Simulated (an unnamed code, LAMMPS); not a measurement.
**47In2O3-53ZnO (mol %) with crystalline order left by the classical run (65 atoms): from LDA to hybrid functionals**

What does exact exchange change in 47In2O3-53ZnO (mol %) with crystalline order left by the classical run (65 atoms)?

Main program and level: unnamed code; Kohn-Sham DFT, PBE, PAW (set soft_2), plane waves.

## 1. The starting structure

The cell holds 65 atoms: 18 In, 10 Zn and 37 O. Cell: a = 9.530 Å, b = 9.530 Å, c = 9.530 Å, α = 90.0°, β = 90.0°, γ = 90.0°. 65 atoms (18 Sc, 10 Zn, 37 O) placed at random at 4.13 g/cm³, melted at 5000 K for 10 ps at fixed volume with the Morse and Coulomb pair potential with partial charges (Pedone, Malavasi, Menziani, Cormack and Segre, J. Phys. Chem. B 110, 11780 (2006)). Quenched from 5000 K to 300 K at 30 K/ps and fixed volume, held 10 ps at zero pressure, then minimised at fixed cell. Then Sc was replaced by In and the cell scaled by 1.027 (the potential has no terms for the new elements, so the cell is a start for a DFT relaxation).

What the set-up can't give: The quench rate of 30 K/ps is orders of magnitude faster than experiment, which tends to freeze in extra defects. The starting topology of bonds comes from the classical model, and needn't be the one that DFT or experiment would give. Sampling is at Γ alone, for a cell whose shortest periodic width is 10 Å.

## 2. The classical run that made the cell

A classical potential supplies the starting structure, since it reaches far longer times than DFT.

This step: classical MD, Morse and Coulomb pair potential with partial charges (Pedone, Malavasi, Menziani, Cormack and Segre, J. Phys. Chem. B 110, 11780 (2006)) (LAMMPS 22 Jul 2025 - Update 4).

The input, in.lmp:

```
# melt-quench of Sc18Zn10O37
units metal
atom_style charge
boundary p p p
region box block 0 9.3798 0 9.3798 0 9.3798
create_box 3 box
mass 1 44.9559   # Sc
mass 2 65.3800   # Zn
mass 3 15.9990   # O
create_atoms 1 random 18 57950 NULL overlap 1.5 maxtry 2000
create_atoms 2 random 10 57957 NULL overlap 1.5 maxtry 2000
create_atoms 3 random 37 57964 NULL overlap 1.5 maxtry 2000
pair_style hybrid/overlay pedone 5.5 coul/long 8.0
pair_coeff * * coul/long
pair_coeff 1 3 pedone 0.000333 3.144445 3.200000 2.6   # Sc-O
pair_coeff 2 3 pedone 0.001221 3.150679 2.851850 1   # Zn-O
pair_coeff 3 3 pedone 0.042395 1.379316 3.618701 22   # O-O
set type 1 charge 1.8
set type 2 charge 1.2
set type 3 charge -1.2
kspace_style pppm 1.0e-4
neigh_modify delay 0 every 1 check yes
thermo_style custom step time temp pe press density
thermo_modify norm yes
timestep 0.002
thermo 100
min_style cg
minimize 1e-4 1e-4 200 2000
reset_timestep 0
velocity all create 5000 57951 mom yes dist gaussian
fix lim all nve/limit 0.05
fix lan all langevin 5000 5000 0.2 57952 zero yes
thermo 500
run 1000 post no
# [... 10 lines left out ...]
thermo 1666
fix md all npt temp 300 300 0.2 iso 0 0 2
run 5000 post no
unfix md
thermo 100
min_style cg
minimize 0 1e-3 2000 20000
write_dump all custom glass.dump id type xs ys zs modify sort id
```

Run with:

```bash
$ lmp -in in.lmp -log none -nocite
```

Numbers of over 12 decimals in the logs are rounded to 6 here.

What it wrote:

```text
LAMMPS (22 Jul 2025 - Update 4)
Created orthogonal box = (0 0 0) to (9.3798 9.3798 9.3798)
Created 18 atoms
Created 10 atoms
Created 37 atoms
PPPM initialization ...
  G vector (1/distance) = 0.37947438
  grid = 10 10 10
  estimated relative force accuracy = 5.4087089e-05
   Step          Time           Temp          PotEng         Press         Density
         0   0              0             -0.044496654    1081305.7      4.1349822
        77   0.154          0             -10.212038      7750.7412      4.1349822
Minimization stats:
  Stopping criterion = energy tolerance
  Energy initial, next-to-last, final =
    -0.0444966536044065  -10.2112724798163  -10.2120380724442
  Force two-norm initial, final = 210.27689 1.708546
  Iterations, force evaluations = 77 102
   Step          Time           Temp          PotEng         Press         Density
         0   0              5000          -10.212038      61287.612      4.1349822
       500   1              2246.3092     -9.9011601      85771.505      4.1349822
      1000   2              2467.3629     -9.9380161      80612.404      4.1349822
   Step          Time           Temp          PotEng         Press         Density
[... 2 lines left out ...]
      2499   4.998          4095.002      -9.4571389      158763.05      4.1349822
      3332   6.664          5050.976      -9.5016941      178147.95      4.1349822
      4165   8.33           5425.7735     -9.4956402      187052.49      4.1349822
      4998   9.996          4400.5998     -9.5351226      134016.81      4.1349822
      5831   11.662         5790.7487     -9.5085812      176434.18      4.1349822
[... 1 line left out ...]
   Step          Time           Temp          PotEng         Press         Density
[... 12 lines left out ...]
   Step          Time           Temp          PotEng         Press         Density
[... 3 lines left out ...]
     88298   176.596        321.98089     -10.333121     -13892.039      4.2451895
     89333   178.666        274.49265     -10.318707      6569.3715      4.2707629
   Step          Time           Temp          PotEng         Press         Density
     89333   178.666        274.49265     -10.318698      6576.3031      4.2707629
     89347   178.694        274.49265     -10.363354     -5859.6024      4.2707629
Minimization stats:
  Stopping criterion = linesearch alpha is zero
  Energy initial, next-to-last, final =
     -10.3186984986698  -10.3633537960281  -10.3633537960281
  Force two-norm initial, final = 9.4139745 0.20000148
  Iterations, force evaluations = 14 61
```

## 3. Plane-wave single point

This run is the reference for what follows, at a cutoff of 420 eV.

The input, input.yaml:

```yaml
crystal:
  lattice:
    - [9.52987, 0.0, 0.0]
    - [0.0, 9.52987, 0.0]
    - [0.0, 0.0, 9.52987]
  atoms:
    - { symbol: In, position: [0.25902, 0.79016, 0.70138] }
    - { symbol: In, position: [0.43525, 0.07116, 0.73984] }
    - { symbol: In, position: [0.02071, 0.88105, 0.41647] }
    - { symbol: In, position: [0.69807, 0.90584, 0.59994] }
    - { symbol: In, position: [0.89906, 0.76146, 0.06967] }
    - { symbol: In, position: [0.46603, 0.44331, 0.29485] }
    - { symbol: In, position: [0.73354, 0.09162, 0.89858] }
    - { symbol: In, position: [0.55911, 0.02964, 0.17171] }
    - { symbol: In, position: [0.78563, 0.4774, 0.47441] }
    - { symbol: In, position: [0.09424, 0.49933, 0.63604] }
    - { symbol: In, position: [0.66901, 0.72936, 0.31152] }
    - { symbol: In, position: [0.34338, 0.50274, 0.87689] }
    - { symbol: In, position: [0.64699, 0.52673, 0.02486] }
    - { symbol: In, position: [0.2249, 0.18333, 0.42175] }
    - { symbol: In, position: [0.89945, 0.19852, 0.61354] }
    - { symbol: In, position: [0.22772, 0.82914, 0.07586] }
    - { symbol: In, position: [0.08582, 0.47371, 0.24099] }
    - { symbol: In, position: [0.92399, 0.37714, 0.91287] }
    - { symbol: Zn, position: [0.98463, 0.10083, 0.13081] }
    - { symbol: Zn, position: [0.50357, 0.60619, 0.59486] }
    - { symbol: Zn, position: [0.18707, 0.22022, 0.78639] }
    - { symbol: Zn, position: [0.83365, 0.66302, 0.75106] }
    - { symbol: Zn, position: [0.5909, 0.3587, 0.74794] }
    - { symbol: Zn, position: [0.00497, 0.93973, 0.7925] }
    - { symbol: Zn, position: [0.40266, 0.86438, 0.40432] }
    - { symbol: Zn, position: [0.5433, 0.79655, 0.89565] }
    - { symbol: Zn, position: [0.76536, 0.2721, 0.21834] }
    - { symbol: Zn, position: [0.59107, 0.1981, 0.46878] }
    - { symbol: O, position: [0.91112, 0.97929, 0.5786] }
    - { symbol: O, position: [0.87526, 0.79468, 0.28406] }
    - { symbol: O, position: [0.96486, 0.3235, 0.12901] }
    - { symbol: O, position: [0.10101, 0.66166, 0.13586] }
    - { symbol: O, position: [0.2599, 0.37116, 0.31976] }
    - { symbol: O, position: [0.80481, 0.25816, 0.42694] }
    - { symbol: O, position: [0.13304, 0.41839, 0.85524] }
    - { symbol: O, position: [0.52848, 0.01544, 0.94126] }
    - { symbol: O, position: [0.70439, 0.32022, 0.93706] }
    - { symbol: O, position: [0.3964, 0.28376, 0.80204] }
    - { symbol: O, position: [0.61454, 0.93399, 0.38695] }
    - { symbol: O, position: [0.30267, 0.57225, 0.66014] }
    - { symbol: O, position: [0.7292, 0.68574, 0.54809] }
    - { symbol: O, position: [0.66438, 0.12873, 0.6815] }
    - { symbol: O, position: [0.77527, 0.87152, 0.81882] }
    - { symbol: O, position: [0.47296, 0.65551, 0.38064] }
    - { symbol: O, position: [0.86945, 0.42585, 0.68498] }
    - { symbol: O, position: [0.22065, 0.00589, 0.76986] }
    - { symbol: O, position: [0.85142, 0.58293, 0.95288] }
    - { symbol: O, position: [0.43799, 0.48813, 0.07829] }
    - { symbol: O, position: [0.04119, 0.71715, 0.72198] }
    - { symbol: O, position: [0.64966, 0.75042, 0.08699] }
    - { symbol: O, position: [0.40194, 0.11664, 0.52379] }
    - { symbol: O, position: [0.36742, 0.92926, 0.20507] }
    - { symbol: O, position: [0.70295, 0.5045, 0.25566] }
    - { symbol: O, position: [0.56883, 0.5679, 0.81412] }
    - { symbol: O, position: [0.21676, 0.83922, 0.49167] }
    - { symbol: O, position: [0.08154, 0.06423, 0.3111] }
    - { symbol: O, position: [0.48845, 0.85471, 0.67645] }
    - { symbol: O, position: [0.99873, 0.52533, 0.43504] }
    - { symbol: O, position: [0.77243, 0.07711, 0.11604] }
    - { symbol: O, position: [0.55136, 0.23444, 0.25986] }
    - { symbol: O, position: [0.03667, 0.92463, 0.01273] }
    - { symbol: O, position: [0.11044, 0.26692, 0.59087] }
    - { symbol: O, position: [0.57662, 0.40945, 0.53471] }
    - { symbol: O, position: [0.93934, 0.16166, 0.83247] }
    - { symbol: O, position: [0.32984, 0.73575, 0.90901] }
kpoints:
  mp_grid: { grid: [1, 1, 1] }
hamiltonian:
  xc: pbe
scf:
  occupations: { method: fermi_dirac, width: 0.025 }
output:
  forces: true
  stress: true
  populations: true
  dos:
    method: { smearing: { sigma: 0.08 } }
    de: 0.1
    projected: { site_lists: { In: [In], O: [O], Zn: [Zn] } }
  eigenvalues: true
  write_density: true
  write_potential: true
  volumetric_format: npy
```

Run with:

```bash
$ dft run input.yaml --threads 4 --pin off --max-ram 8192MiB --backend cpu --events-out ev --progress --plain --runs-dir out
```

What it wrote:

```text
Engine: dft, aarch64-unknown-linux-gnu
Pseudopotentials: kind: paw
Pseudopotential: In, paw, valence charge 13, recommended cutoff 420 eV (normal), In.paw
Pseudopotential: Zn, paw, valence charge 12, recommended cutoff 420 eV (normal), Zn.paw
Pseudopotential: O, paw, valence charge 6, recommended cutoff 420 eV (normal), O.paw
[... 5 lines on functional and potentials left out ...]
Crystal: 65 atoms, lattice volume = 865.488 Å³
Basis set: ecut = 420 eV, 16879 PW (Γ), exchange–correlation on 128×128×128 points (8 copies of the dense FFT grid, shifted against one another)
Bands: 353, of which v1, the nominal top of the filled ones, is band 288 counted from 1 (287 counted from 0)
Symmetry: 1 space group operations
Space group: P1 (ITA 1), of the structure as read, at distance tolerance 9.5e-5 Å
k-points: 1
[... 7 lines on functional and potentials left out ...]
Initial density: superposition of atomic densities (neutral atoms: chi_scale 0, normalization atom), corrected by the library's trained network
Initial wavefunctions: pseudopotential atomic-orbital guess
Functional: x = pbe(κ = 0.804, μ = 0.219515), c = pbe(β = 0.066725)
SCF iter   1: F=—  HF=-154942.096444 eV  |F-HF|=—  |Δ(HF+E_count)|=         —  Δρ=2.45e-3  dr2=5.99e-2  ethr=1.77e-3  ⟨swp⟩=6.0  Hψ=1368  notcnv=0  defer=7
preconditioner: auto → Resta (q_TF=auto, 2.549 Å⁻¹)  ε∞=5.2  [insulator: Δε(μ)=0.667 eV  Ē_g=14.767 eV  σ=0.025 eV  W_gap=1.00  n_scr=250 (ndim 8)  ℏωp=30.3 eV  f_vac=0.075  D(μ)=0.00/eV (n_scr^D=0)  ε∞_Penn≈5.2]
SCF iter   2: F=—  HF=-154942.100598 eV  |F-HF|=—  |Δ(HF+E_count)|=   4.15e-3  Δρ=1.34e-3  dr2=1.08e-2  ethr=1.04e-5  ⟨swp⟩=2.0  Hψ=701  notcnv=0  defer=58
SCF iter   3: F=—  HF=-154942.100558 eV  |F-HF|=—  |Δ(HF+E_count)|=   3.98e-5  Δρ=5.66e-4  dr2=3.89e-3  ethr=1.87e-6  ⟨swp⟩=2.0  Hψ=582  notcnv=0  defer=58
SCF iter   4: F=—  HF=-154942.100577 eV  |F-HF|=—  |Δ(HF+E_count)|=   1.86e-5  Δρ=1.76e-4  dr2=2.74e-4  ethr=6.76e-7  ⟨swp⟩=2.0  Hψ=456  notcnv=0  defer=58
SCF iter   5: F=—  HF=-154942.100590 eV  |F-HF|=—  |Δ(HF+E_count)|=   1.31e-5  Δρ=9.93e-5  dr2=8.13e-5  ethr=4.76e-8  ⟨swp⟩=2.0  Hψ=577  notcnv=0  defer=58
SCF iter   6: F=—  HF=-154942.102118 eV  |F-HF|=—  |Δ(HF+E_count)|=   1.53e-3  Δρ=2.93e-5  dr2=8.10e-6  ethr=1.41e-8  ⟨swp⟩=2.0  Hψ=580  notcnv=0  defer=58
SCF iter   7: F=—  HF=-154942.102122 eV  |F-HF|=—  |Δ(HF+E_count)|=   4.04e-6  Δρ=1.90e-5  dr2=2.97e-6  ethr=1.41e-9  ⟨swp⟩=2.0  Hψ=583  notcnv=0  defer=58
SCF iter   8: F=—  HF=-154942.102123 eV  |F-HF|=—  |Δ(HF+E_count)|=   5.87e-7  Δρ=5.92e-6  dr2=3.57e-7  ethr=5.16e-10  ⟨swp⟩=2.0  Hψ=580  notcnv=0  defer=58
SCF iter   9: F=—  HF=-154942.102123 eV  |F-HF|=—  |Δ(HF+E_count)|=   2.56e-7  Δρ=3.53e-6  dr2=1.10e-7  ethr=1.74e-11  ⟨swp⟩=15.0  Hψ=2898  notcnv=0
SCF iter  10: F=-154942.102123 eV  HF=-154942.102123 eV  |F-HF|=2.62e-9  |Δ(HF+E_count)|=   3.43e-8  Δρ=1.52e-6  dr2=2.16e-8  ethr=1.74e-11  ⟨swp⟩=8.0  Hψ=2126  notcnv=0
SCF 1 converged in 10 iterations: F = -154942.102123 eV  dr2 = 2.16e-8
  greatest PAW one-centre occupation: 0.992 electrons in one spin orbital (limit 2), on the Zn atom at site 27 (counted from 0), in its partial waves of l = 2
SCF converged after 10 iterations
Free energy (F): -154942.102123 eV
Harris-Foulkes:  -154942.102123 eV  (|F-HF|=2.62e-9)
Internal energy: -154942.102119 eV  (E = F + TS)
E sigma→0 (E₀):  -154942.102121 eV
Entropy (-TS):   -0.000004 eV (-0.000 meV/atom)
Fermi energy:    7.972274 eV
--- Per-component energies (eV) ---
  E_band       = -60.745034
  E_kinetic    = 12181.606796
  E_local      = -53308.026589  (includes V_loc(G=0)·N_el)
  E_nonlocal   = 14667.044434
  E_hartree    = 21569.131167
  E_xc         = -7928.660407
  E_vxc        = -5735.737896  (∫ρ·V_xc dr)
  E_paw        = -99076.882119  (= ΣΔE_a)
  E_vpaw       = -11003.976122  (= ΣTr[D̂ρ^β])
  E_aug_tail   = 0.085967  (compensation charges beyond the density's cutoff)
  E_ewald      = -43046.401368
  E_smearing   = -0.000004  (= −TS)
  E_closure    = 0.000000  (closes the sum)
  Σ components = -154942.102123   (vs F -154942.102123, Δ=0.00e0)
--- Forces (eV/Å), atoms counted from 1 ---
  atom   1  In    -0.48769846     0.14417817    -0.20903444
  atom   2  In    -0.06123511     0.16232244     0.03583295
  atom   3  In     0.15151053    -0.45235655     0.04748758
  atom   4  In     0.08172759     0.02242852     0.12746811
  atom   5  In    -0.42867203    -0.13073498     0.09268413
  atom   6  In     0.03195107     0.25155130    -0.16036999
  atom   7  In    -0.11432746    -0.10230648    -0.03866932
  atom   8  In    -0.44277064    -0.19074345    -0.18780128
  atom   9  In     0.22321280    -0.10376044    -0.02200936
  atom  10  In    -0.26618660     0.17109597    -0.48763319
  atom  11  In     0.00747468    -0.11277546    -0.15198612
  atom  12  In     0.12267201    -0.16906268     0.57890969
  atom  13  In    -0.32771030    -0.10508220     0.27861136
  atom  14  In     0.20641911    -0.34663356     0.15399704
[...]
atom  64  O      0.61019366    -0.60395115     0.15987340
  atom  65  O      0.41265431     0.03986251     0.13119276
  max |Σ_I F_I| component: 4.15e-5 eV/Å
--- Stress (GPa, compression-positive) ---
        2.658390      -2.572328      -2.807009
       -2.572328       1.202535      -2.336440
       -2.807009      -2.336440       1.542691
  P = ⅓ Tr σ = 1.8012 GPa (18.012 kbar)
--- Band table (eV) ---
  k-point 0: bands = ["-10.3206", "-10.0415", "-10.0226", "-9.8756", [... 337 levels ...], "16.9382", "17.0797", "17.1037", "17.1908", "17.2878", "17.3273", "17.3629", "17.4255", "17.4492", "17.5820", "17.6216", "17.6433"]
--- Löwdin populations: 65 sites ---
  site symbol       q [e]
     0     In     11.9477
     1     In     11.9651
     2     In     11.8168
[...]
64      O      6.8210
  spilling = 0.004887 (of n_electrons = 576.000000)
```

Elapsed: 16 s, on 4 threads of Arm Neoverse V2, shared host; peak memory 1.2 GiB.

In the SCF lines HF is the Harris–Foulkes energy and dr2 the Hartree energy of the density residual, in eV; the loop may stop once dr2 is under the threshold and the program's other checks hold. Hψ counts applications of the Hamiltonian.

Numbers from this run:

```
free energy                                      : -154942.1021 eV
free energy per atom                             : -2383.7246 eV/atom
SCF cycles                                       : 10
pressure                                         : 1.801 GPa
r.m.s. force component                           : 0.2962 eV/Å
longest force                                    : 1.026 eV/Å
Fermi energy                                     : 7.972 eV
gap (highest filled to lowest empty level) : 0.6564 eV
spilling of the projection                       : 0.004887
```

The r.m.s. force component of 0.30 eV/Å and the pressure of 1.8 GPa set the scale for the differences below.

(Part 1 of 4 ends here.)

[Logs are printed without paths, hosts, clocks, repeated set-up lines and the standing remarks that a program may print on its own settings, such as how far it seeks lower states.]

[Hosts, paths, dates, database ids (printed as entryN), source tags and the programs' standing remarks are cut or masked in the printed files.]
